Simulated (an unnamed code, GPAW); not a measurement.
# MoSe2 (model structure) sheet: optical absorption, part 2 of 2

Aim: how much light one layer of MoSe2 (model structure) absorbs, and at which energies. The structure is a model built here, which may or may not match a known phase. The cell is first relaxed with the unnamed code.

GPAW 26.7.0; DFT, PBE, plane-wave PAW (GPAW data sets), scalar-relativistic, RPA, optical limit.

So far: The structure; Relaxation.

### Step 3. Ground state

The self-consistent density comes first; it also tells whether there is a gap, which decides the occupations and the need for a Drude term.

This step: DFT, PBE, plane-wave PAW (GPAW data sets), scalar-relativistic, ground state (GPAW 26.7.0).

The cell differs from the one that the last finished run ended in (c 30.419 → 19.081 Å).

Input file gs.py:

```python
from ase import Atoms
from ase.dft.bandgap import bandgap
from gpaw import GPAW, PW, FermiDirac

atoms = Atoms(['Mo', 'Se', 'Se'],
              cell=[[3.319895050432, 0.000000000000, 0.000000000000],
                    [1.659947525216, 2.875113451572, 0.000000000000],
                    [0.000000000000, 0.000000000000, 19.081150000000]],
              scaled_positions=[[0.666666666667, 0.666666666667, 0.500000000000],
                                [0.000000000000, 0.000000000000, 0.412536700700],
                                [0.000000000000, 0.000000000000, 0.587463299300]],
              pbc=[True, True, False])
atoms.calc = GPAW(mode=PW(500), xc='PBE', kpts={'size': (8, 8, 1), 'gamma': True},
                  occupations=FermiDirac(0.05), maxiter=150, txt='gs.txt')
print('energy (eV)', atoms.get_potential_energy())
print('Fermi level (eV)', atoms.calc.get_fermi_level())
print('valence electrons', atoms.calc.get_number_of_electrons())
print('gap (eV)', bandgap(atoms.calc, output=None)[0])
print('direct gap (eV)', bandgap(atoms.calc, direct=True, output=None)[0])
atoms.calc.write('gs.gpw')
```

Launch:

```sh
$ OMP_NUM_THREADS=1 python gs.py
```

Numbers of over 12 decimals in the logs are rounded to 6 here.

Log:

```text
__  _  _
 | _ |_)|_||  |
 |__||  | ||/\| - 26.7.0

Versions:
  Python: 3.12.14
  ASE:    3.29.0
  Numpy:  2.5.5
  Scipy:  1.18.1
  Libxc:  7.0.0

Input parameters:
  mode=PW(ecut=500.0),
  kpts=MonkhorstPack(size=(8, 8, 1), gamma=True),
  maxiter=150,
  occupations=Occupations(name='fermi-dirac', width=0.05, fixmagmom=False),
  xc=XC(name='PBE')

Diagonalizing LCAO Hamiltonian
Converting LCAO to pw mode

       Se
                 Mo

       Se

Atoms  # Å, Bohr magnetons
|   | symbol |        x |        y |         z |    initial magnetic moments |
| 0 |     Mo | 3.319895 | 1.916742 |  9.540575 | ( 0.0000,  0.0000,  0.0000) |
| 1 |     Se | 0.000000 | 0.000000 |  7.871675 | ( 0.0000,  0.0000,  0.0000) |
| 2 |     Se | 0.000000 | 0.000000 | 11.209475 | ( 0.0000,  0.0000,  0.0000) |

Unit cell  # Å
| periodic |        x |        y |         z |   lengths |    angles |
|      yes | 3.319895 | 0.000000 |  0.000000 |  3.319895 | 90.000000 |
|      yes | 1.659948 | 2.875113 |  0.000000 |  3.319895 | 90.000000 |
|       no | 0.000000 | 0.000000 | 19.081150 | 19.081150 | 60.000000 |

Number of symmetries: 12
Symmetry operations  # r_c * U_cc + t_c -> r_c
|    | kind |            matrix            |
|  0 |  E   |  1, 0, 0,  0, 1, 0,  0, 0, 1 |
|  1 |  σ   |  1, 0, 0,  0, 1, 0,  0, 0,-1 |
|  2 |  σ   |  1,-1, 0,  0,-1, 0,  0, 0, 1 |
|  3 |  C2  |  1,-1, 0,  0,-1, 0,  0, 0,-1 |
|  4 |  σ   |  0, 1, 0,  1, 0, 0,  0, 0, 1 |
|  5 |  C2  |  0, 1, 0,  1, 0, 0,  0, 0,-1 |
|  6 |  C3  |  0,-1, 0,  1,-1, 0,  0, 0, 1 |
|  7 |  S3  |  0,-1, 0,  1,-1, 0,  0, 0,-1 |
|  8 |  C3  | -1, 1, 0, -1, 0, 0,  0, 0, 1 |
|  9 |  S3  | -1, 1, 0, -1, 0, 0,  0, 0,-1 |
| 10 |  σ   | -1, 0, 0, -1, 1, 0,  0, 0, 1 |
| 11 |  C2  | -1, 0, 0, -1, 1, 0,  0, 0,-1 |

BZ-sampling:
  Number of BZ points: 64
  Number of IBZ points: 10

  Monkhorst-Pack size: [8, 8, 1]
  Monkhorst-Pack shift: [0.0625, 0.0625, 0.0]

K-points  # in reciprocal-cell coordinates
|   |                                coordinates |     weight |
| 0 | (  0.00000000,   0.00000000,   0.00000000) | 0.01562500 |
| 1 | (  0.12500000,   0.12500000,   0.00000000) | 0.09375000 |
| 2 | (  0.25000000,   0.12500000,   0.00000000) | 0.09375000 |
| 3 | (  0.25000000,   0.25000000,   0.00000000) | 0.09375000 |
| 4 | (  0.37500000,  -0.25000000,   0.00000000) | 0.09375000 |
| 5 | (  0.37500000,   0.25000000,   0.00000000) | 0.18750000 |
| 6 | (  0.37500000,   0.37500000,   0.00000000) | 0.09375000 |
| 7 | (  0.50000000,   0.25000000,   0.00000000) | 0.09375000 |
| 8 | (  0.50000000,   0.37500000,   0.00000000) | 0.18750000 |
| 9 | (  0.50000000,   0.50000000,   0.00000000) | 0.04687500 |

Plane wave coefficients: 4668
Cutoff: 500.0 eV

Spin-components: 1 (collinear spins)
Bands:           20
Projectors:      16
Spin-degeneracy: 2
Datatype:        complex128

Parallelization:
  kpt:    1
  domain: 1
  band:   1

Density:
  Valence electrons: 26.0
  Components: 1
  Grid points: [ 18  18 100]
  Charge: 0.0  # |e|

Potential:
  Grid points: [ 18  18 100]

species:
  Mo:
    name:    Molybdenum
    id:
    Z:       42.0
    valence: 14
    core:    28
    charge:  0.0  # [|e|]
    compensation charges:
      type: gauss
      rc: 0.38  # [Å]
      lmax: 2
    cutoffs:
      filter: 2.16  # [Å]
      core: 1.42  # [Å]
    projectors
    | kind |    occ | energy [eV] | rcut [Å] |
    |   4s |  2.000 |     -64.307 |    1.238 |
    |   5s |  1.000 |      -4.084 |    1.238 |
    |   4p |  6.000 |     -38.491 |    1.296 |
    |   5p |  0.000 |      -1.044 |    1.296 |
    |   4d |  5.000 |      -3.754 |    1.296 |
    |    d |        |      23.458 |    1.296 |

    Using partial waves for Mo as LCAO basis

  Se:
    name:    Selenium
    id:
    Z:       34.0
    valence: 6
    core:    28
    charge:  0.0  # [|e|]
    compensation charges:
      type: gauss
      rc: 0.27  # [Å]
      lmax: 2
    cutoffs:
      filter: 1.77  # [Å]
      core: 2.67  # [Å]
    projectors
    | kind |    occ | energy [eV] | rcut [Å] |
    |   4s |  2.000 |     -17.277 |    0.847 |
    |   4p |  4.000 |      -6.512 |    1.005 |
    |    s |        |       9.935 |    0.847 |
    |    p |        |      20.699 |    1.005 |
    |    d |        |       0.000 |    0.847 |

    Using partial waves for Se as LCAO basis

Reference energy: -242341.136893  # eV

eigensolver:
  PPCG
  Converge bands: occupied
  niter=2

density mixing:
  MSR1-Mixer
  Pratt-step length: 0.05
  Maximum mixing coefficient: 0.75
  Old densities: 10
  SVD Regularization: 0.005
  Good broyden scale: 1.0
  Trust region scale: 1.0
  Backstep threshold: 4.0
  History deletion threshold: 6.0
  Fourier metric: weight=20.0, sigma=0.015

occupation numbers:
  Fermi-Dirac:
    width: 0.0500  # eV

poisson solver:
  ecut: 4000.0  # eV

xc functional:
  name: PBE with 2 nearest neighbor stencil

convergence criteria:
- Maximum [total energy] change in last 3 cyles: 0.0005 eV / valence electron
- Maximum integral of absolute [dens]ity change: 0.0001 electrons / valence electron
- Maximum integral of absolute [eigenst]ate change: 4e-08 eV^2 / valence electron
maximum number of iterations: 150

SCF iterations
|iter     |      energy | eigst |  dens |
|iter:   1||  -21.483165 | +0.22 |       |
|iter:   2||  -21.072787 | -1.39 | -1.01 |
|iter:   3||  -20.336686 | -1.23 | -1.08 |
|iter:   4||  -20.294345 | -1.99 | -1.47 |
|iter:   5||  -20.293910 | -2.98 | -1.86 |
|iter:   6||  -20.293924c| -3.89 | -2.63 |
|iter:   7||  -20.293940c| -4.78 | -3.25 |
|iter:   8||  -20.293942c| -5.59 | -3.98 |
|iter:   9||  -20.293941c| -6.34 | -4.12c|
|iter:  10||  -20.293941c| -7.14 | -4.67c|
|iter:  11||  -20.293941c| -7.60c| -5.42c|

Converged in 11 steps
Energy contributions relative to reference atoms: (reference = -242341.136893)

Energy contributions:
  Kinetic:           2.571137
  Coulomb:          -8.097448
  Zero:             -0.334357
  External:          0.000000
  Xc:              -14.433273
  Entropy:          -0.000000
  Spinorbit:         0.000000
  ----------------------------
  Free energy:     -20.293941
  Extrapolated:    -20.293941

dipole moment: (-33.869751, -19.554710, 0.000143)  # |e|*Ang

Fermi level: -0.201
Eigenvalues  # (at kpt = [0.000, 0.000, 0.000])
| band index |      eig [eV] | occ [0-2] |
|          0 |       -61.815 |     2.000 |
|        ... |               |           |
|          5 |       -14.084 |     2.000 |
|          6 |        -6.266 |     2.000 |
|          7 |        -3.041 |     2.000 |
|          8 |        -3.041 |     2.000 |
|          9 |        -2.743 |     2.000 |
|         10 |        -2.066 |     2.000 |
|         11 |        -2.066 |     2.000 |
|         12 |        -1.175 |     2.000 |
|         13 |         1.894 |     0.000 |
|         14 |         1.894 |     0.000 |
|         15 |         2.127 |     0.000 |
|         16 |         2.127 |     0.000 |
|         17 |         3.697 |     0.000 |
|         18 |         4.102 |     0.000 |
|         19 |         4.571 |     0.000 |

Gap: 1.674 eV
Transition (v -> c):
  (s=0, k=4, n=12, [0.38, -0.25, 0.00]) -> (s=0, k=4, n=13, [0.38, -0.25, 0.00])
No difference between direct/indirect transitions
vacuum-level: 4.406  # V

--- standard output ---
energy (eV) -20.293941
Fermi level (eV) -0.200803
valence electrons 26.0
gap (eV) 1.674249
direct gap (eV) 1.674249
```

Read-outs, printed or worked out from the files:

```
energy                 : -20.29 eV
Fermi energy           : -0.2008 eV
gap on the k-mesh      : 1.674 eV
direct gap on the mesh : 1.674 eV
electrons              : 26
```

There is a gap, 1.67 eV on this mesh (points off the mesh can give less), so no carriers' term is needed.

### Step 4. Bands for the response

The response needs many more empty bands than the density does.

This step: DFT, PBE, plane-wave PAW (GPAW data sets), scalar-relativistic, bands at fixed density (GPAW 26.7.0).

Input file nscf.py:

```python
from ase.dft.bandgap import bandgap
from gpaw import GPAW, FermiDirac

calc = GPAW('gs.gpw').fixed_density(kpts={'size': (20, 20, 1), 'gamma': True}, nbands=53, convergence={'bands': 47},
                                    occupations=FermiDirac(0.001), txt='nscf.txt')
print('gap (eV)', bandgap(calc, output=None)[0])
print('direct gap (eV)', bandgap(calc, direct=True, output=None)[0])
print('top band over the Fermi level (eV)', min(calc.get_eigenvalues(kpt=k)[46] for k in range(len(calc.get_ibz_k_points()))) - calc.get_fermi_level())
calc.write('full.gpw', mode='all')
```

Launch:

```sh
$ OMP_NUM_THREADS=1 python nscf.py
```

Log:

```text
Diagonalizing LCAO Hamiltonian
Converting LCAO to pw mode
convergence criteria:
- Maximum integral of absolute [eigenst]ate change: 4e-08 eV^2 / valence electron
maximum number of iterations: 150

SCF iterations
|iter     |      energy | eigst |  dens |
|iter:   1||             | +3.46 |       |
|iter:   2||             | +2.10 |       |
|iter:   3||             | +1.17 |       |
|iter:   4||             | +0.15 |       |
|iter:   5||             | -0.77 |       |
|iter:   6||             | -1.68 |       |
|iter:   7||             | -2.49 |       |
|iter:   8||             | -3.29 |       |
|iter:   9||             | -4.00 |       |
|iter:  10||             | -4.67 |       |
|iter:  11||             | -5.23 |       |
|iter:  12||             | -5.71 |       |
|iter:  13||             | -6.12 |       |
|iter:  14||             | -6.50 |       |
|iter:  15||             | -6.91 |       |
|iter:  16||             | -7.29 |       |
|iter:  17||             | -7.64c|       |
SCF steps: 17
  __  _  _
 | _ |_)|_||  |
 |__||  | ||/\| - 26.7.0

Versions:
  Python: 3.12.14
  ASE:    3.29.0
  Numpy:  2.5.5
  Scipy:  1.18.1
  Libxc:  7.0.0

Input parameters:
  mode=PW(ecut=500.0),
  convergence={'bands': 47},
  gpts=array([ 18,  18, 100]),
  kpts=MonkhorstPack(size=(20, 20, 1), gamma=True),
  maxiter=150,
  nbands=53,
  occupations=Occupations(name='fermi-dirac', width=0.001, fixmagmom=False),
  parallel={},
  xc=XC(name='PBE')

--- standard output ---
gap (eV) 1.480383
direct gap (eV) 1.480383
top band over the Fermi level (eV) 17.389122
```

This step gave:

```
gap on the k-mesh      : 1.480 eV
direct gap on the mesh : 1.480 eV
```

### Step 5. Dielectric function, RPA

Transitions between filled and empty bands, summed over the zone, give the optical response, so mesh, band count and broadening shape it.

The induced potential is part of this response.

This step: DFT, PBE, plane-wave PAW (GPAW data sets), scalar-relativistic, RPA, optical limit (GPAW 26.7.0).

Input file df.py:

```python
from gpaw.response.df import DielectricFunction

df = DielectricFunction('full.gpw', frequencies={'type': 'nonlinear', 'domega0': 0.03, 'omega2': 8},
                        ecut=60,
                        eta=0.2,
                        nbands=47,
                        truncation='2D',
                        txt='df.txt')
for direction in ['x', 'z']:
    df.get_polarizability(xc='RPA', direction=direction, filename=f'df_{direction}.csv')
```

Launch:

```sh
$ OMP_NUM_THREADS=1 python df.py
```

Log:

```text
Using integrator: PointIntegrator
NonLinearFrequencyDescriptor(from 0.000 to 83.625 eV, 524 points)
Nonperiodic BCs:  [False False  True]
Using integrator: PointIntegrator
NonLinearFrequencyDescriptor(from 0.000 to 83.625 eV, 524 points)
Nonperiodic BCs:  [False False  True]

Calculating chi0 body with:
    Ground state adapter containing:
    Number of spins: 1
    Number of kpoints: 400
    Number of irreducible kpoints: 44
    Number of completely occupied states: 13
    Number of partially occupied states: 13

    Linear response parametrization:
    q_c: [0.0, 0.0, 0.0]
    Number of frequency points: 524
    Planewave cutoff: 60.0
    Number of bands: 47
    Number of planewaves: 193
    Broadening (eta): 0.2

Integrating chi0 body.

Symmetries of q_c:
    Direct symmetries (Uq -> q): 12
    Indirect symmetries (TUq -> q): 12
In total 24 allowed symmetries.

44 groups of equivalent kpoints. 89.0% reduction.

Integral kind: spectral function

Calculating chi0 optical extensions with:
    Ground state adapter containing:
    Number of spins: 1
    Number of kpoints: 400
    Number of irreducible kpoints: 44
    Number of completely occupied states: 13
    Number of partially occupied states: 13

    Linear response parametrization:
    Number of frequency points: 524
    Planewave cutoff: 60.0
    Number of bands: 47
    Number of planewaves: 193
    Broadening (eta): 0.2
Integrating chi0 head and wings.

Symmetries of q_c:
    Direct symmetries (Uq -> q): 12
    Indirect symmetries (TUq -> q): 12
In total 24 allowed symmetries.

44 groups of equivalent kpoints. 89.0% reduction.

Integral kind: spectral function wings
```

Read-outs, printed or worked out from the files:

| Item | Value |
| --- | --- |
| static polarisability along x | 7.166 Å |
| strongest absorbance peak | 3.204 eV |
| peak absorbance | 17.10 % |

Values under the direct gap are tails of Lorentzian lines. The absorbance of the free sheet, E ∥ x by photon energy; read off at these points:

```csv
photon energy (eV),"absorbance of the free sheet, E ∥ x (%)"
0.00,0
0.50,0.0581
1.00,0.338
1.50,2.04
2.00,5.19
2.50,13.7
3.00,16.5
3.22,17.1
3.50,15.6
4.00,15.2
4.50,13.0
5.00,11.9
5.50,12.6
5.77,13.9
6.00,12.3
6.50,7.99
7.00,7.49
7.50,5.71
8.00,6.97
8.50,6.98
9.00,7.81
9.50,11.1
9.82,12.3
10.00,11.8
10.50,11.3
11.00,10.9
11.50,9.65
12.00,8.84
12.50,8.25
13.00,7.69
13.50,6.86
14.00,6.70
14.50,6.11
```

Values under the direct gap are tails of Lorentzian lines. Table of Im polarisability per area by photon energy; read off at these points:

```
photon energy (eV)  E ∥ x (Å)  E ∥ z (Å)
              0.00          0          0
              0.50      0.182     3.7e-4
              1.00      0.533     7.7e-4
              1.50       2.18    0.00127
              2.00       4.32    0.00207
              2.50       10.1    0.00467
              3.00       10.5     0.0117
              3.50       8.34     0.0131
              4.00       7.07     0.0189
              4.50       5.27     0.0214
              5.00       4.24     0.0209
              5.50       4.15     0.0342
              6.00       3.69     0.0490
              6.50       2.11     0.0507
              7.00       1.82     0.0592
              7.50       1.27     0.0677
              8.00       1.47     0.0916
              8.50       1.39      0.105
              9.00       1.48     0.0895
              9.50       2.07     0.0874
              9.82       2.26      0.117
             10.00       2.11      0.118
             10.50       1.92      0.112
             11.00       1.75      0.118
             11.50       1.47      0.126
             12.00       1.27      0.127
             12.50       1.13      0.148
             13.00       1.01      0.156
             13.50      0.860      0.170
             14.00      0.808      0.174
             14.50      0.706      0.214
             14.59      0.706      0.216
```

The Re polarisability per area by photon energy:

| photon energy (eV) | E ∥ x (Å) | E ∥ z (Å) |
| --- | --- | --- |
| 0.0 | 7.17 | 0.410 |
| 0.5 | 7.38 | 0.410 |
| 1.0 | 8.14 | 0.411 |
| 1.5 | 9.45 | 0.414 |
| 2.0 | 10.2 | 0.418 |
| 2.5 | 7.54 | 0.424 |
| 3.0 | 4.51 | 0.427 |
| 3.5 | -0.0218 | 0.430 |
| 4.0 | -1.17 | 0.437 |
| 4.5 | -1.32 | 0.437 |
| 5.0 | -1.15 | 0.447 |
| 5.5 | -0.899 | 0.458 |
| 6.0 | -2.31 | 0.460 |
| 6.5 | -1.86 | 0.462 |
| 7.0 | -1.35 | 0.468 |
| 7.5 | -0.905 | 0.475 |
| 8.0 | -0.599 | 0.489 |
| 8.5 | -0.291 | 0.460 |
| 9.0 | -0.0209 | 0.464 |
| 9.5 | -0.0491 | 0.487 |
| 10.0 | -0.647 | 0.479 |
| 10.5 | -0.695 | 0.483 |
| 11.0 | -0.877 | 0.490 |
| 11.5 | -1.25 | 0.500 |
| 12.0 | -0.985 | 0.514 |
| 12.5 | -0.963 | 0.523 |
| 13.0 | -1.06 | 0.535 |
| 13.5 | -0.935 | 0.531 |
| 14.0 | -0.916 | 0.561 |
| 14.5 | -0.845 | 0.560 |

The most distinct maxima of the absorbance of the free sheet, E ∥ x lie at 3.22, 5.77 and 9.82 eV, the highest at 3.22 eV. 

### Step 6. What came out

```yaml
static_polarisability_along_x: 7.17 Å
strongest_absorbance_peak: 3.20 eV
peak_absorbance: 17.1 %
```

In words: At this level (PBE, RPA) the MoSe2 sheet has a static in-plane polarisability of 7.17 Å and absorbs 9.2 % of green light at normal incidence. In the base run the highest peak of the absorbance is 17.1 % of normally incident light, at 3.20 eV (E ∥ x, up to 15 eV). On the mesh the gap is 1.48 eV and the least direct gap 1.48 eV. Excitons and phonon-assisted transitions are missing; PBE gaps are as a rule too small, which pulls the onset down and the polarisability up. The sum runs over mesh points, so small or evenly spaced maxima can still be ripples of the mesh. GPAW gives the polarisability directly, with the Coulomb interaction cut off across the sheet. The mesh misses the corner K of the hexagonal zone, so gaps read from it can be too wide where band edges lie there. In this version of GPAW the matrix elements of the optical limit are incomplete, which can lower ε − 1 by up to a tenth where first-row anions or d states rule, and shift it by more in d metals. Besides steps told in other documents, this task had 1 run with a known fault of program or setting; those not told in a step above aren't shown.

[Machine, clock and banner lines and Python warnings are left out of the logs.]

[Logs are printed without paths, hosts, clocks, repeated set-up lines and the standing remarks that a program may print on its own settings, such as how far it seeks lower states.]

[Hosts, paths, dates, database ids (printed as entryN), source tags and the programs' standing remarks are cut or masked in the printed files.]
